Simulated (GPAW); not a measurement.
**CaF2 (Fluorite): what the settings do to the optical spectrum**

Settings are changed, step by step, from a base run on CaF2 (Fluorite).

Program: GPAW 26.7.0. Level of theory: DFT, PBE, plane-wave PAW (GPAW data sets), scalar-relativistic, RPA, optical limit. Results are calculated unless marked as measured.

This is a report of a sequence of runs, with most program output left out.

## Step 1: Starting point

It takes space group Fm-3m (No. 225, cubic). The conventional cell has a = 5.462 Å, b = 5.462 Å, c = 5.462 Å, α = 90.00°, β = 90.00°, γ = 90.00°. Ca has 8 F at 2.37 Å nearest. Nearest to F lie 4 Ca at 2.37 Å. Farther neighbours and most contacts between anions are not listed.

Structure file:

```
Ca F
1.0
     0.00000    2.73100    2.73100
     2.73100    0.00000    2.73100
     2.73100    2.73100    0.00000
Ca F
1 2
Direct
  0.00000 0.00000 0.00000
  0.75000 0.75000 0.75000
  0.25000 0.25000 0.25000
```

## Step 2: Bands for the response

The response needs many more empty bands than the density does.

This step: DFT, PBE, plane-wave PAW (GPAW data sets), scalar-relativistic, bands at fixed density (GPAW 26.7.0).

Contents of nscf.py:

```python
from ase.dft.bandgap import bandgap
from gpaw import GPAW, FermiDirac

calc = GPAW('gs.gpw').fixed_density(kpts={'size': (10, 10, 10), 'gamma': True}, nbands=43, convergence={'bands': 37},
                                    occupations=FermiDirac(0.001), txt='nscf.txt')
print('gap (eV)', bandgap(calc, output=None)[0])
print('direct gap (eV)', bandgap(calc, direct=True, output=None)[0])
print('top band over the Fermi level (eV)', min(calc.get_eigenvalues(kpt=k)[36] for k in range(len(calc.get_ibz_k_points()))) - calc.get_fermi_level())
calc.write('full.gpw', mode='all')
```

On the command line:

```sh
> OMP_NUM_THREADS=1 python nscf.py
```

It took 62 s on 1 thread of Arm Neoverse V1, shared host; peak memory 0.19 GiB.

Read-outs, printed or worked out from the files:

| Property | Result |
| --- | --- |
| gap on the k-mesh | 7.278 eV |
| direct gap on the mesh | 7.538 eV |

## Step 3: Dielectric function, RPA

Transitions between filled and empty bands, summed over the zone, give the optical response, so mesh, band count and broadening shape it.

The induced potential is part of this response.

This step: DFT, PBE, plane-wave PAW (GPAW data sets), scalar-relativistic, RPA, optical limit (GPAW 26.7.0).

Contents of df.py:

```python
from gpaw.response.df import DielectricFunction

df = DielectricFunction('full.gpw', frequencies={'type': 'nonlinear', 'domega0': 0.03, 'omega2': 8},
                        ecut=70,
                        eta=0.12,
                        nbands=37,
                        txt='df.txt')
for direction in ['x']:
    df.get_dielectric_function(xc='RPA', direction=direction, filename=f'df_{direction}.csv')
```

On the command line:

```sh
> OMP_NUM_THREADS=1 python df.py
```

It took 11 s on 1 thread; peak memory 0.28 GiB.

Numbers from this step:

| Quantity | Value |
| --- | --- |
| electronic dielectric constant ε∞, mean over x, y and z (by symmetry where fewer were run) | 2.160 |
| main peak of Im epsilon, first axis | 10.73 eV |

Values under the direct gap are tails of Lorentzian lines. Table of Im ε, E ∥ x by photon energy; read off at these points:

```
photon energy (eV)  Im ε, E ∥ x
              0.00            0
              0.50       8.5e-4
              1.00      0.00171
              1.50      0.00263
              2.00      0.00362
              2.50      0.00471
              3.00      0.00596
              3.50      0.00742
              4.00      0.00917
              4.50       0.0113
              5.00       0.0141
              5.50       0.0179
              6.00       0.0233
              6.50       0.0317
              7.00       0.0482
              7.50        0.127
              8.00        0.349
              8.50        0.666
              9.00        0.742
              9.50         1.71
             10.00         3.69
             10.50         4.18
             10.74         4.22
             11.00         3.25
             11.50         2.48
             12.00         2.06
             12.50         1.42
             13.00        0.718
             13.50        0.344
```

The Im ε, E ∥ x has its highest peak at 10.7 eV. 

## Step 4: Scissors of 0.25 eV

The gap is opened by hand; the transitions move up and the static response falls.

df.py: that of step 3 with these lines changed.

```diff
@@ -6,2 +6,3 @@
                         nbands=37,
+                        eshift=0.25,
                         txt='df.txt')
```

On the command line:

```sh
> OMP_NUM_THREADS=1 python df.py
```

Wall time 11 s (1 thread); peak memory 0.28 GiB.

This step gave:

```
electronic dielectric constant ε∞, mean over x, y and z (by symmetry where fewer were run) : 2.139
main peak of Im epsilon, first axis                                                        : 10.98 eV
```

The runs together. Table of Im ε by photon energy; read off at these points:

```
photon energy (eV)  base run  scissors of 0.25 eV
              0.00         0                    0
              0.50    8.5e-4               7.9e-4
              1.00   0.00171              0.00160
              1.50   0.00263              0.00245
              2.00   0.00362              0.00337
              2.50   0.00471              0.00438
              3.00   0.00596              0.00552
              3.50   0.00742              0.00685
              4.00   0.00917              0.00842
              4.50    0.0113               0.0103
              5.00    0.0141               0.0128
              5.50    0.0179               0.0160
              6.00    0.0233               0.0204
              6.50    0.0317               0.0270
              7.00    0.0482               0.0384
              7.50     0.127               0.0671
              8.00     0.349                0.282
              8.50     0.666                0.423
              9.00     0.742                0.583
              9.50      1.71                0.994
             10.00      3.69                 2.92
             10.50      4.18                 4.06
             10.74      4.22                 4.20
             11.00      3.25                 4.19
             11.50      2.48                 2.69
             12.00      2.06                 2.27
             12.50      1.42                 2.04
             13.00     0.718                 1.04
             13.50     0.344                0.552
```

ε∞ goes from 2.16 to 2.14 and the main peak goes from 10.7 to 11.0 eV, at about the same cost with the bands' step included (this step alone took 11 s, against 11 s).

The Im ε (base run) has its highest peak at 10.7 eV. 

## Step 5: Scissors of 0.5 eV

df.py: that of step 4 with these lines changed.

```diff
@@ -6,3 +6,3 @@
                         nbands=37,
-                        eshift=0.25,
+                        eshift=0.5,
                         txt='df.txt')
```

On the command line:

```sh
> OMP_NUM_THREADS=1 python df.py
```

Run time: 11 s. Hardware: 1 thread; peak memory 0.28 GiB.

Read-outs, printed or worked out from the files:

* electronic dielectric constant ε∞, mean over x, y and z (by symmetry where fewer were run): 2.120
* main peak of Im epsilon, first axis: 11.23 eV

The runs together. Table of Im ε by photon energy; read off at these points:

```
photon energy (eV)  base run  scissors of 0.5 eV
              0.00         0                   0
              0.50    8.5e-4              7.4e-4
              1.00   0.00171             0.00150
              1.50   0.00263             0.00229
              2.00   0.00362             0.00315
              2.50   0.00471             0.00408
              3.00   0.00596             0.00513
              3.50   0.00742             0.00634
              4.00   0.00917             0.00776
              4.50    0.0113             0.00949
              5.00    0.0141              0.0116
              5.50    0.0179              0.0144
              6.00    0.0233              0.0181
              6.50    0.0317              0.0235
              7.00    0.0482              0.0319
              7.50     0.127              0.0484
              8.00     0.349               0.127
              8.50     0.666               0.349
              9.00     0.742               0.667
              9.50      1.71               0.742
             10.00      3.69                1.71
             10.50      4.18                3.68
             10.74      4.22                4.07
             11.00      3.25                4.17
             11.25      2.69                4.21
             11.50      2.48                3.25
             12.00      2.06                2.49
             12.50      1.42                2.05
             13.00     0.718                1.42
             13.50     0.344               0.720
```

ε∞ goes from 2.16 to 2.12 and the main peak goes from 10.7 to 11.2 eV, at about the same cost with the bands' step included (this step alone took 11 s, against 11 s).

The Im ε (base run) has its highest peak at 10.7 eV. 

## Step 6: Scissors of 0.75 eV

df.py: that of step 5 with these lines changed.

```diff
@@ -6,3 +6,3 @@
                         nbands=37,
-                        eshift=0.5,
+                        eshift=0.75,
                         txt='df.txt')
```

On the command line:

```sh
> OMP_NUM_THREADS=1 python df.py
```

Run time: 11 s. Hardware: 1 thread; peak memory 0.28 GiB.

Numbers from this step:

| Property | Result |
| --- | --- |
| electronic dielectric constant ε∞, mean over x, y and z (by symmetry where fewer were run) | 2.102 |
| main peak of Im epsilon, first axis | 11.48 eV |

The runs together. Im ε against photon energy; read off at these points:

```
photon energy (eV)  base run  scissors of 0.75 eV
              0.00         0                    0
              0.50    8.5e-4               7.0e-4
              1.00   0.00171              0.00141
              1.50   0.00263              0.00215
              2.00   0.00362              0.00294
              2.50   0.00471              0.00381
              3.00   0.00596              0.00478
              3.50   0.00742              0.00589
              4.00   0.00917              0.00718
              4.50    0.0113              0.00872
              5.00    0.0141               0.0106
              5.50    0.0179               0.0130
              6.00    0.0233               0.0162
              6.50    0.0317               0.0206
              7.00    0.0482               0.0273
              7.50     0.127               0.0386
              8.00     0.349               0.0676
              8.50     0.666                0.282
              9.00     0.742                0.425
              9.50      1.71                0.580
             10.00      3.69                0.995
             10.50      4.18                 2.92
             10.74      4.22                 3.65
             11.00      3.25                 4.06
             11.50      2.48                 4.19
             12.00      2.06                 2.69
             12.50      1.42                 2.27
             13.00     0.718                 2.05
             13.50     0.344                 1.04
```

ε∞ goes from 2.16 to 2.10 and the main peak goes from 10.7 to 11.5 eV, at about the same cost with the bands' step included (this step alone took 11 s, against 11 s).

The Im ε (base run) has its highest peak at 10.7 eV. 

## Step 7: Scissors of 1 eV

A scissors shift moves all empty bands up rigidly, as a cheap stand-in for the quasiparticle correction.

df.py: that of step 6 with these lines changed.

```diff
@@ -6,3 +6,3 @@
                         nbands=37,
-                        eshift=0.75,
+                        eshift=1,
                         txt='df.txt')
```

On the command line:

```sh
> OMP_NUM_THREADS=1 python df.py
```

The job ended after 11 s (1 thread; peak memory 0.28 GiB).

This step gave:

```
electronic dielectric constant ε∞, mean over x, y and z (by symmetry where fewer were run) : 2.084
main peak of Im epsilon, first axis                                                        : 11.72 eV
```

The runs together. Im ε against photon energy; read off at these points:

```
photon energy (eV)  base run  scissors of 1 eV
              0.00         0                 0
              0.50    8.5e-4            6.5e-4
              1.00   0.00171           0.00132
              1.50   0.00263           0.00202
              2.00   0.00362           0.00276
              2.50   0.00471           0.00356
              3.00   0.00596           0.00446
              3.50   0.00742           0.00548
              4.00   0.00917           0.00665
              4.50    0.0113           0.00805
              5.00    0.0141           0.00975
              5.50    0.0179            0.0119
              6.00    0.0233            0.0146
              6.50    0.0317            0.0183
              7.00    0.0482            0.0237
              7.50     0.127            0.0321
              8.00     0.349            0.0486
              8.50     0.666             0.127
              9.00     0.742             0.351
              9.50      1.71             0.667
             10.00      3.69             0.744
             10.50      4.18              1.71
             10.74      4.22              2.87
             11.00      3.25              3.69
             11.50      2.48              4.18
             11.71      2.35              4.23
             12.00      2.06              3.25
             12.50      1.42              2.50
             13.00     0.718              2.05
             13.50     0.344              1.44
```

ε∞ goes from 2.16 to 2.08 and the main peak goes from 10.7 to 11.7 eV, at about the same cost with the bands' step included (this step alone took 11 s, against 11 s).

The Im ε (base run) has its highest peak at 10.7 eV. 

## Step 8: Scissors of 1.5 eV

df.py: that of step 7 with these lines changed.

```diff
@@ -6,3 +6,3 @@
                         nbands=37,
-                        eshift=1,
+                        eshift=1.5,
                         txt='df.txt')
```

On the command line:

```sh
> OMP_NUM_THREADS=1 python df.py
```

Elapsed: 11 s, on 1 thread; peak memory 0.28 GiB.

Read-outs, printed or worked out from the files:

| Property | Result |
| --- | --- |
| electronic dielectric constant ε∞, mean over x, y and z (by symmetry where fewer were run) | 2.051 |
| main peak of Im epsilon, first axis | 12.23 eV |

The runs together. Table of Im ε by photon energy; read off at these points:

```
photon energy (eV)  base run  scissors of 1.5 eV
              0.00         0                   0
              0.50    8.5e-4              5.8e-4
              1.00   0.00171             0.00117
              1.50   0.00263             0.00178
              2.00   0.00362             0.00243
              2.50   0.00471             0.00314
              3.00   0.00596             0.00391
              3.50   0.00742             0.00477
              4.00   0.00917             0.00576
              4.50    0.0113             0.00692
              5.00    0.0141             0.00830
              5.50    0.0179             0.00998
              6.00    0.0233              0.0121
              6.50    0.0317              0.0148
              7.00    0.0482              0.0185
              7.50     0.127              0.0239
              8.00     0.349              0.0323
              8.50     0.666              0.0488
              9.00     0.742               0.127
              9.50      1.71               0.351
             10.00      3.69               0.666
             10.50      4.18               0.746
             10.74      4.22               0.986
             11.00      3.25                1.72
             11.50      2.48                3.68
             12.00      2.06                4.17
             12.26      2.03                4.20
             12.50      1.42                3.24
             13.00     0.718                2.50
             13.50     0.344                2.06
```

ε∞ goes from 2.16 to 2.05 and the main peak goes from 10.7 to 12.2 eV, at about the same cost with the bands' step included (this step alone took 11 s, against 11 s).

The Im ε (base run) has its highest peak at 10.7 eV. 

## Step 9: Cost and result

Times include the step that made the bands; memory is that of the last step alone.

Times are for 1 thread of Arm Neoverse V1, shared host. The series side by side:

```
no.                       run  electronic dielectric constant ε∞, mean over x, y and z (by symmetry where fewer were run)  main peak of Im epsilon, first axis (eV)  time  memory (GiB)
  1  dielectric function, RPA                                                                                       2.160                                     10.73  73 s          0.28
  2       scissors of 0.25 eV                                                                                       2.139                                     10.98  73 s          0.28
  3        scissors of 0.5 eV                                                                                       2.120                                     11.23  73 s          0.28
  4       scissors of 0.75 eV                                                                                       2.102                                     11.48  73 s          0.28
  5          scissors of 1 eV                                                                                       2.084                                     11.72  73 s          0.28
  6        scissors of 1.5 eV                                                                                       2.051                                     12.23  73 s          0.28
```

## Step 10: Outcome

```
electronic dielectric constant ε∞, mean over x, y and z (by symmetry where fewer were run) (RPA) : 2.16
main peak of Im epsilon, first axis                                                              : 10.7 eV
```

What this shows: ε∞ moves most in “scissors of 1.5 eV” (-5 %), “scissors of 1 eV” (-3 %) and “scissors of 0.75 eV” (-3 %). It changes by under 1 % in “scissors of 0.25 eV”. On the mesh the gap is 7.28 eV and the least direct gap 7.54 eV, so on this mesh the band edges lie at different points. Across the runs of step 9 the electronic dielectric constant ε∞, mean over x, y and z (by symmetry where fewer were run) runs from 2.05 (scissors of 1.5 eV) to 2.16 (dielectric function, RPA). Excitons and phonon-assisted transitions are missing; PBE gaps are as a rule too small, which pulls the onset down and ε∞ up. The sum runs over mesh points, so small or evenly spaced maxima can still be ripples of the mesh. In this version of GPAW the matrix elements of the optical limit are incomplete, which can lower ε − 1 by up to a tenth where first-row anions or d states rule, and shift it by more in d metals.

[Machine, clock and banner lines and Python warnings are left out of the logs.]

[Logs are printed without paths, hosts, clocks, repeated set-up lines and the standing remarks that a program may print on its own settings, such as how far it seeks lower states.]

[Hosts, paths, dates, database ids (printed as entryN), source tags and the programs' standing remarks are cut or masked in the printed files.]
